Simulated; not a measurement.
# Cu_Zn-H in ZnSe (F-43m), charge 0, part 2 of 2

How does the lattice of ZnSe (F-43m) respond to Cu_Zn-H at charge 0, and which states lie at the filling edge? The model is a cell of 64 host atoms with 1 Cu put on a site of the host and 1 H added.

Plane-wave PAW DFT, r2SCAN; relaxation and single points of a defect supercell.

So far. Step 2 (Relaxation, r2SCAN): Neighbours of the added atoms: H65: Se8 1.47, Zn12 2.65, Zn34 2.65 Å.

## Step 3: Single point

Level of this step: plane-wave PAW DFT, r2SCAN; single point of a neutral defect supercell on the structure relaxed with r2SCAN.

Defect states can disperse in a cell of this size, so the energy is taken again at a 2×2×2 shifted mesh, on the relaxed structure. This run also reports how far each state near the gap is spread.

The sampling is now a 2×2×2 shifted mesh.

q0.point/input.yaml

```yaml
crystal:
  checkpoint: "../q0.relax_smeared.run"
  host: checkpoint
basis:
  ecutwfc: 500
  xc_grid: 2
hamiltonian:
  xc: r2scan
kpoints:
  mp_grid: { grid: [2, 2, 2], shift: [0.5, 0.5, 0.5] }
scf:
  occupations: { method: fermi_dirac, width: 0.01 }
  max_iter: 100
output:
  forces: true
  eigenvalues: true
  charged_corrections:
    epsilon: 7.35
    static_epsilon: 9.84
    defect_position: [0.5, 0.5, 0.5]
  eigenstates: { localisation: true }
  populations: true
  band_densities: [{ bands: [v1, v1] }, { bands: [c1, c1] }]
  write_density: true
  write_potential: true
  volumetric_format: npy
checkpoint:
  read: "../q0.relax_smeared.run"
  write: "../q0.point.run"
  compress: false
  write_wavefunctions: false
  write_every: 100000
```

The run is started by

```bash
$ dft run input.yaml --threads 4 --pin off --max-ram 14131MiB --backend cpu --events-out ev --progress --plain --runs-dir out
```

Numbers of over 12 decimals in the logs are rounded to 6 here.

Output:

```text
[...]
crystal.checkpoint: the structure is that of <dir>, a `relax` run, at its step 8: its result, under r2scan at a charge of 0 e; 65 atoms read, 0 with a starting moment; crystal.structure_sha256 for this input is
[...]
Crystal: 65 atoms, lattice volume = 1454.462 Å³
Basis set: ecut = 500 eV, 37073 PW (Γ), exchange–correlation on 180×180×180 points (8 copies of the dense FFT grid, shifted against one another)
Bands: 543, of which v1, the nominal top of the filled ones, is band 452 counted from 1 (451 counted from 0)
Symmetry: 1 space group operations
[...]
k-points: 4 of 8 (time reversal used)
[...]
SCF iter   9: F=-285095.225606 eV  HF=-285095.225606 eV  |F-HF|=1.46e-9  |Δ(HF+E_count)|=   6.71e-8  Δρ=8.15e-7  dr2=7.92e-9  dr2_τ=1.08e-10  ethr=1.11e-11  ⟨swp⟩=7.8  Hψ=13057  notcnv=0
SCF 1 converged in 9 iterations: F = -285095.225606 eV  dr2 = 7.92e-9
[...]
SCF converged after 9 iterations
Free energy (F): -285095.225606 eV
[...]
Internal energy: -285095.225606 eV  (E = F + TS)
E sigma→0 (E₀):  -285095.225606 eV
Fermi energy:    8.089504 eV
[...]
--- Forces (eV/Å), atoms counted from 1 ---
  atom   1  Zn    -0.00059410    -0.00029181    -0.00095382
  atom   2  Zn     0.00626028     0.00344829    -0.00201047
  [... 5 atoms left out ...]
  atom   8  Se     0.10219280     0.09665779    -0.10588560
  [... 22 atoms left out ...]
  atom  31  Se     0.01627951    -0.01432713     0.01527636
  [... 12 atoms left out ...]
  atom  44  Zn    -0.00064681    -0.00042949     0.00177666
  [... 1 atom left out ...]
  atom  46  Se    -0.01511339    -0.01502769    -0.01792059
  [... 4 atoms left out ...]
  atom  51  Zn    -0.00017120     0.00030920    -0.00000797
  [... 1 atom left out ...]
  atom  53  Se    -0.01362378     0.01631769     0.01359830
  [... 3 atoms left out ...]
  atom  57  Cu    -0.01914504    -0.01934826     0.01893453
  atom  58  Zn     0.00143348     0.00011326    -0.00086417
  atom  59  Zn     0.00028821     0.00091797    -0.00123576
  atom  60  Zn     0.00057327     0.00127759    -0.00150140
  [... 5 atoms left out ...]
  max |Σ_I F_I| component: 2.16e-4 eV/Å
--- Band table (eV) ---
[...]
[... further k-points left out ...]
--- Löwdin populations: 65 sites ---
  site symbol       q [e]
     0     Zn     10.7286
     1     Zn     10.7314
  [... 5 atoms left out ...]
     7     Se     16.6039
  [... 22 atoms left out ...]
    30     Se     17.0204
  [... 12 atoms left out ...]
    43     Zn     10.7294
  [... 1 atom left out ...]
    45     Se     17.0204
  [... 4 atoms left out ...]
    50     Zn     10.7295
  [... 1 atom left out ...]
    52     Se     17.0204
  [... 3 atoms left out ...]
    56     Cu     18.4910
    57     Zn     10.7322
    58     Zn     10.7321
    59     Zn     10.7322
  [... 5 atoms left out ...]
  spilling = 0.006578 (of n_electrons = 904.000000)
--- Band densities, each state counted as filled ---
  window                                       electrons  max residual (eV)  cut levels
  bands: [v1, v1]                               2.000000            6.7e-10           1
  bands: [c1, c1]                               2.000000             9.5e-5           0
```

Wall time 10 min (4 threads of Arm Neoverse V1, shared host); peak memory 9.5 GiB; 40 min of CPU time.

Under r2SCAN at a 2×2×2 shifted mesh the largest force component on this structure is 0.11 eV/Å, so it isn't at rest in these settings.

From eigenstates.tsv, first k-point; energies on the run's zero. The participation number counts the atoms that a state is spread over, of 65; bands count from 0.

```
spin  band  energy (eV)  occupation  participation  largest share on  share
both   446        6.126        2.00            3.1              Cu57   0.56
both   447        6.126        2.00            3.1              Cu57   0.56
both   448        6.223        2.00           28.5              Cu57   0.13
both   449        6.223        2.00           28.6              Cu57   0.13
both   450        6.903        2.00            4.0              Cu57   0.47
both   451        6.904        2.00            4.0              Cu57   0.47
both   452        9.268        0.00           55.3              Zn19   0.04
both   453        9.545        0.00           41.4               Se8   0.06
both   454        9.911        0.00           45.2               H65   0.06
both   455       10.229        0.00           57.9              Zn34   0.03
both   456       10.229        0.00           57.9              Zn19   0.04
```

Under r2SCAN at the first k-point of a 2×2×2 shifted mesh, the highest filled state is spread over 4 of 65 atoms, and the lowest empty one, 2.36 eV above it, is spread over 55 of 65 atoms.

Löwdin populations of the atoms near the centre, and their excess over far atoms of the same element, which can also hold differences between inequivalent host sites (the log counts sites from 0):

```csv
atom,distance from the centre (Å),electrons,excess
Cu57,0.58,18.491,-
Se53,2.45,17.020,-0.065
Se46,2.46,17.020,-0.065
Se31,2.46,17.020,-0.065
Se8,2.72,16.604,-0.482
Zn60,3.97,10.732,0.003
Zn59,3.97,10.732,0.003
Zn58,3.97,10.732,0.003
```

Smooth density of the highest filled band in the ac plane at fractional y = 0.500, through the centre, with atoms of Zn and Cu within 0.45 Å of it.

Values in units of 1e-1 Å⁻³, 13 rows by 16 columns, each cell a mean:
```
0.0 0.0 0.0 0.0 0.0 0.0 0.0 0.0 0.0 0.0 0.0 0.0 0.0 0.0 0.0 0.0
0.0 0.0 0.0 0.0 0.0 0.0 0.0 0.0 0.0 0.0 0.0 0.0 0.0 0.0 0.0 0.0
0.0 0.0 0.0 0.0 0.0 0.0 0.0 0.0 0.0 0.0 0.0 0.0 0.0 0.0 0.0 0.0
0.0 0.0 0.0 0.0 0.1 0.0 0.0 0.0 0.0 0.0 0.0 0.0 0.0 0.0 0.0 0.0
0.0 0.0 0.0 0.0 0.0 0.0 0.0 0.1 0.2 0.0 0.0 0.0 0.0 0.0 0.0 0.0
0.0 0.0 0.0 0.0 0.0 0.0 0.0 0.6 4.7 1.0 0.1 0.0 0.0 0.0 0.0 0.0
0.0 0.0 0.0 0.0 0.0 0.0 0.0 0.0 2.3 1.6 0.1 0.0 0.0 0.0 0.0 0.0
0.0 0.0 0.0 0.0 0.0 0.0 0.0 0.0 0.0 0.1 0.0 0.0 0.0 0.0 0.0 0.0
0.0 0.0 0.0 0.0 0.0 0.0 0.0 0.0 0.0 0.0 0.0 0.0 0.0 0.0 0.0 0.0
0.0 0.0 0.0 0.0 0.0 0.0 0.0 0.0 0.0 0.0 0.0 0.1 0.1 0.0 0.0 0.0
0.0 0.0 0.0 0.0 0.0 0.0 0.0 0.0 0.0 0.0 0.0 0.0 0.0 0.0 0.0 0.0
0.0 0.0 0.0 0.0 0.0 0.0 0.0 0.0 0.0 0.0 0.0 0.0 0.0 0.0 0.0 0.0
0.0 0.0 0.0 0.0 0.0 0.0 0.0 0.0 0.0 0.0 0.0 0.0 0.0 0.0 0.0 0.0
```
Columns run along a (11.3 Å), rows up along c (11.3 Å). Atoms in or near the plane, at fractional coordinates: Zn at (0.00, 0.00), Zn at (0.24, 0.24), Zn at (0.00, 0.50), Zn at (0.25, 0.75), Zn at (0.50, 0.00), Zn at (0.75, 0.25), Cu at (0.53, 0.53), Zn at (0.75, 0.75).

Smooth density of the lowest empty band in the ac plane at fractional y = 0.500, through the centre, with atoms of Zn and Cu within 0.45 Å of it.

Ten even steps from '_' (-1.57 × 1e-3 Å⁻³) to '@' (7.05 × 1e-3 Å⁻³), each cell a mean:
```
::----::::::::::::::::::--==++--::==++==--::::::::::::::::----::
------::::::::::::::::::::--==++++++==--::::::::::::::::::::----
--::::::::::::::::::::::::::--------::::::::::::::::::::::::::::
::::::::::::--====--::::::::::::::::::::::::----==----::::::::::
::::::::--==++======----::::::::::::::::::--======++==--::::::::
::::::::--++==..__--==--::::::::::::::::--====....--++--::::::::
::::::----==++--::--==--::::::::::::::::--====::::--==--::::::::
::::::::----========----::::::::::::::::::--========--::::::::::
----::::::::::------::::::::::::::::::::::::------::::::::::::--
++==--::::::::::::::::::::::::::--::::::::::::::::::::::::::--==
++**++--::::::::::::::::::::::::==++--::::::::::::::::::::==++++
__--**==--::::::::::::::::::::::++**----::::::::::::::::--++++..
::++++==--::::::::::..::::::::::::::::::::::::::::::::::--==++--
++++==--::::::::::::..::::::::::::::::::::::::::::::::::::--==++
----::::::::::------::::::::::::::::::::::::::::::::::::::::----
::::::::::--==**##**==::::::::::::::::::::::--------::::::::::::
::::::::--++%%@@@@@@%%==::::....::::::::::--====--==--::::::::::
::::::::==##%%::__##@@**--::::::::::::::--====..__--==--::::::::
::::::::==****::::%%@@**--::::::::::::::--==++--::====--::::::::
::::::::--==**##%%%%++--::::::::::::::::::--==++++++==--::::::::
::::::::::::--==++==--::::::::::--::::::::::----==----::::::::::
::::::::::::::::::::::::::::--==++==--::::::::::::::::::::::::::
----::::::::::::::::::::::==++++++++++==--::::::::::::::::------
..::--::::::::::::::::::--++++::__--**==--::::::::::::::::----..
```
Columns run along a (11.3 Å), rows up along c (11.3 Å). Atoms in or near the plane, at fractional coordinates: Zn at (0.00, 0.00), Zn at (0.24, 0.24), Zn at (0.00, 0.50), Zn at (0.25, 0.75), Zn at (0.50, 0.00), Zn at (0.75, 0.25), Cu at (0.53, 0.53), Zn at (0.75, 0.75).

Valence density in the ac plane at fractional y = 0.500, through the centre, with atoms of Zn and Cu within 0.45 Å of it. It is the smooth field of the valence electrons, not physical close to the nuclei.

Values in e/Å³, 13 rows by 16 columns, each cell a mean:
```
 5  0  0  0  0  0  0  3  5  0  0  0  0  0  0  3
 0  0  0  0  0  0  0  0  0  0  0  0  0  0  0  0
 0  0  0  2  5  0  0  0  0  0  0  2  4  0  0  0
 0  0  0  5 10  0  0  0  0  0  0  6 10  0  0  0
 0  0  0  0  0  0  0  0  0  0  0  0  0  0  0  0
 2  0  0  0  0  0  0  1  7  2  0  0  0  0  0  1
12  0  0  0  0  0  0  1  7  2  0  0  0  0  0  7
 0  0  0  0  0  0  0  0  0  0  0  0  0  0  0  0
 0  0  0  0  0  0  0  0  0  0  0  0  1  0  0  0
 0  0  0  7  8  0  0  0  0  0  0  6 13  0  0  0
 0  0  0  2  2  0  0  0  0  0  0  1  1  0  0  0
 0  0  0  0  0  0  0  0  0  0  0  0  0  0  0  0
 9  0  0  0  0  0  0  5  9  0  0  0  0  0  0  5
```
Columns run along a (11.3 Å), rows up along c (11.3 Å). Atoms in or near the plane, at fractional coordinates: Zn at (0.00, 0.00), Zn at (0.24, 0.24), Zn at (0.00, 0.50), Zn at (0.25, 0.75), Zn at (0.50, 0.00), Zn at (0.75, 0.25), Cu at (0.53, 0.53), Zn at (0.75, 0.75).

## Step 4: One more run at this charge

The first relaxation is repeated from another random start, with a change in its input.

q0.try0/input.yaml

```yaml
crystal:
  lattice:
    - [5.66505498, 0.0, 0.0]
    - [0.0, 0.0, -5.66505498]
    - [0.0, 5.66505498, 0.0]
  atoms:
    - { symbol: Zn, position: [0.0, 0.0, 0.0] }
    - { symbol: Zn, position: [0.0, 0.5, 0.5] }
    - { symbol: Zn, position: [0.5, 0.0, 0.5] }
    - { symbol: Zn, position: [0.5, 0.5, 0.0] }
    - { symbol: Se, position: [0.25, 0.25, 0.75] }
    - { symbol: Se, position: [0.25, 0.75, 0.25] }
    - { symbol: Se, position: [0.75, 0.25, 0.25] }
    - { symbol: Se, position: [0.75, 0.75, 0.75] }
  supercell: [2, 2, 2]
  defects:
    - { substitution: { at: 56, symbol: Cu } }
    - { interstitial: { symbol: H, position: [0.299159, 0.299159, 0.299159] } }
basis:
  ecutwfc: 500
  xc_grid: 2
hamiltonian:
  xc: r2scan
kpoints:
  mp_grid: { grid: [1, 1, 1] }
scf:
  occupations: { method: cold, width: 0.3 }
  max_iter: 100
output:
  forces: true
  charged_corrections:
    epsilon: 7.35
    static_epsilon: 9.84
    defect_position: [0.5, 0.5, 0.5]
relax:
  f_tol: 0.01
  max_steps: 40
  random_displacement: { amplitude: 0.05, seed: 6093 }
```

Output:

```text
[...]
Crystal: 65 atoms, lattice volume = 1454.462 Å³
Basis set: ecut = 500 eV, 37073 PW (Γ), exchange–correlation on 180×180×180 points (8 copies of the dense FFT grid, shifted against one another)
Bands: 543, of which v1, the nominal top of the filled ones, is band 452 counted from 1 (451 counted from 0)
Symmetry: 1 space group operations
k-points: 1
[...]
SCF iter   1: F=—  HF=-285092.235649 eV  |F-HF|=—  |Δ(HF+E_count)|=         —  Δρ=1.52e-2  dr2=1.67e0  dr2_τ=2.08e-1  ethr=1.77e-3  ⟨swp⟩=11.0  Hψ=1990  notcnv=0
[...]
SCF iter   3: F=—  HF=-285092.132922 eV  |F-HF|=—  |Δ(HF+E_count)|=   4.99e-2  S|Δr|=   3.32e-1  Δρ=4.68e-3  dr2=2.02e-1  dr2_τ=9.62e-4  ethr=2.47e-5  ⟨swp⟩=2.0  Hψ=915  notcnv=0  defer=18
automatic band count: iteration 3 solves 524 bands in place of 543: the levels show a gap, and the empty bands left out lie too high to hold charge; the band table lists the bands solved (type scf.n_extra_bands for more)
SCF iter   4: F=—  HF=-285092.061206 eV  |F-HF|=—  |Δ(HF+E_count)|=   5.67e-3  S|Δr|=   1.88e-1  Δρ=3.33e-3  dr2=8.95e-2  dr2_τ=6.03e-4  ethr=2.24e-5  ⟨swp⟩=2.0  Hψ=1055  notcnv=0  defer=6
[...]
SCF iter  14: F=-285092.125631 eV  HF=-285092.125632 eV  |F-HF|=1.85e-6  |Δ(HF+E_count)|=   5.99e-6  S|Δr|=   4.14e-8  Δρ=9.56e-6  dr2=1.86e-6  dr2_τ=1.37e-8  ethr=1.21e-11  ⟨swp⟩=2.0  Hψ=2316  notcnv=0
SCF 1 converged in 14 iterations: F = -285092.125631 eV  dr2 = 1.86e-6
[...]
[... 6 atoms left out ...]
  atom  19  Zn     0.00288882     0.00154226    -0.00103215
  [... 11 atoms left out ...]
  atom  31  Se     0.00022559    -0.00236437     0.00187694
  [... 2 atoms left out ...]
  atom  34  Zn     0.00320013     0.00447497    -0.00220125
  [... 9 atoms left out ...]
  atom  44  Zn    -0.00298992    -0.00369344    -0.00066614
  [... 1 atom left out ...]
  atom  46  Se     0.00012411     0.00069606    -0.00261375
  [... 6 atoms left out ...]
  atom  53  Se    -0.00042306     0.00265996     0.00088372
  [... 3 atoms left out ...]
  atom  57  Cu     0.00121875     0.00167505    -0.00120379
[...]
atom  65  H      0.00062785     0.00211295    -0.00039472
  max |Σ_I F_I| component: 1.62e-4 eV/Å
--- Band table (eV) ---
[...]
--- Relaxed structure (8 steps of the walk, 8 accepted, 0 SCFs on fresh bases) ---
  F+E_penalty+E_count = -285093.24862632 eV   max|allowed force component| = 5.459e-3 eV/Å
  atoms:
    - { symbol: Zn, position: [-0.000210, 2.9679247268100487e-5, -0.000262] }
    - { symbol: Zn, position: [-0.000403, 0.251011, 0.250586] }
[...]
- { symbol: Se, position: [0.361374, 0.361615, 0.361300] }
[...]
- { symbol: Zn, position: [0.242732, 0.243109, 0.512246] }
[...]
- { symbol: Zn, position: [0.242804, 0.512563, 0.242781] }
[...]
- { symbol: Se, position: [0.372757, 0.624063, 0.623740] }
[...]
- { symbol: Zn, position: [0.512246, 0.243056, 0.242642] }
    [... 9 atoms left out ...]
    - { symbol: Zn, position: [0.751028, 0.251628, 0.502110] }
    [... 1 atom left out ...]
    - { symbol: Se, position: [0.623775, 0.372983, 0.623725] }
    [... 6 atoms left out ...]
    - { symbol: Se, position: [0.623863, 0.624144, 0.372583] }
    [... 3 atoms left out ...]
    - { symbol: Cu, position: [0.528812, 0.529059, 0.528602] }
    [... 7 atoms left out ...]
    - { symbol: H, position: [0.286507, 0.286807, 0.286342] }
[key lines of the parts left out:]
SCF converged after 11 iterations
Free energy (F): -285093.248626 eV
Fermi energy:    7.812619 eV
```

The job ended after 11 min (4 threads; peak memory 3.1 GiB; 44 min of CPU time).

What was changed: wide smearing. The energy stays within 0.1 meV, so this change doesn't matter here.

From the caveats of place-levels on the r2SCAN run of this state at a 2×2×2 shifted mesh, each cut to its opening words:

- charge 0: its displacements don't fall off away from the defect: farther atoms stand 0.027 Å off the host's places

## Step 5: Summary of results

| Item | Value |
| --- | --- |
| charge | 0 |
| total moment | none, the run has no spin polarisation |
| energy gained in the first finished relaxation of this state as set up | 1.24 eV, from the start as set up |
| largest displacement from the places given at the start | 0.57 Å |
| atoms nearest to the centre | Cu 0.58, Se 2.45, Se 2.46, Se 2.46, Se 2.72, Zn 3.97, Zn 3.97, Zn 3.97, Zn 4.00, Zn 4.00, Zn 4.00, Zn 4.00, Zn 4.00, Zn 4.01 Å |
| highest filled state at the first k-point | spread over 4 of 65 atoms |
| lowest empty state at the first k-point | 2.36 eV above it, spread over 55 of 65 atoms |

**Reading.** At charge 0 the cell relaxes by 1.24 eV from its start (a figure that depends in part on that start) in its first finished relaxation; after the last one (r2SCAN) atoms stand up to 0.57 Å from the places given at the start; at the first k-point the highest filled state is spread over 4 of 65 atoms and the lowest empty one lies 2.36 eV above it. place-levels (r2SCAN) holds charge 0 at 0 μB. The energy fell by 1.239 eV from the randomly displaced start; against the sites as typed, Cu57 ends farthest off, by 0.57 Å, once the mean shift is taken out. What this leaves open: r2SCAN makes the gap too small and tends to spread out bound carriers; force components of up to 0.11 eV/Å remain in a run at the final settings.

[Logs are printed without paths, hosts, clocks, repeated set-up lines and the standing remarks that a program may print on its own settings, such as how far it seeks lower states.]

[Hosts, paths, dates, database ids (printed as entryN), source tags and the programs' standing remarks are cut or masked in the printed files.]

[A defect's name tells the site on which it was built; relaxed atoms can leave that site.]

[For some hosts the program warned that the k-mesh of the response run may be too coarse for force constants and the static dielectric constant; such warnings are not shown here.]
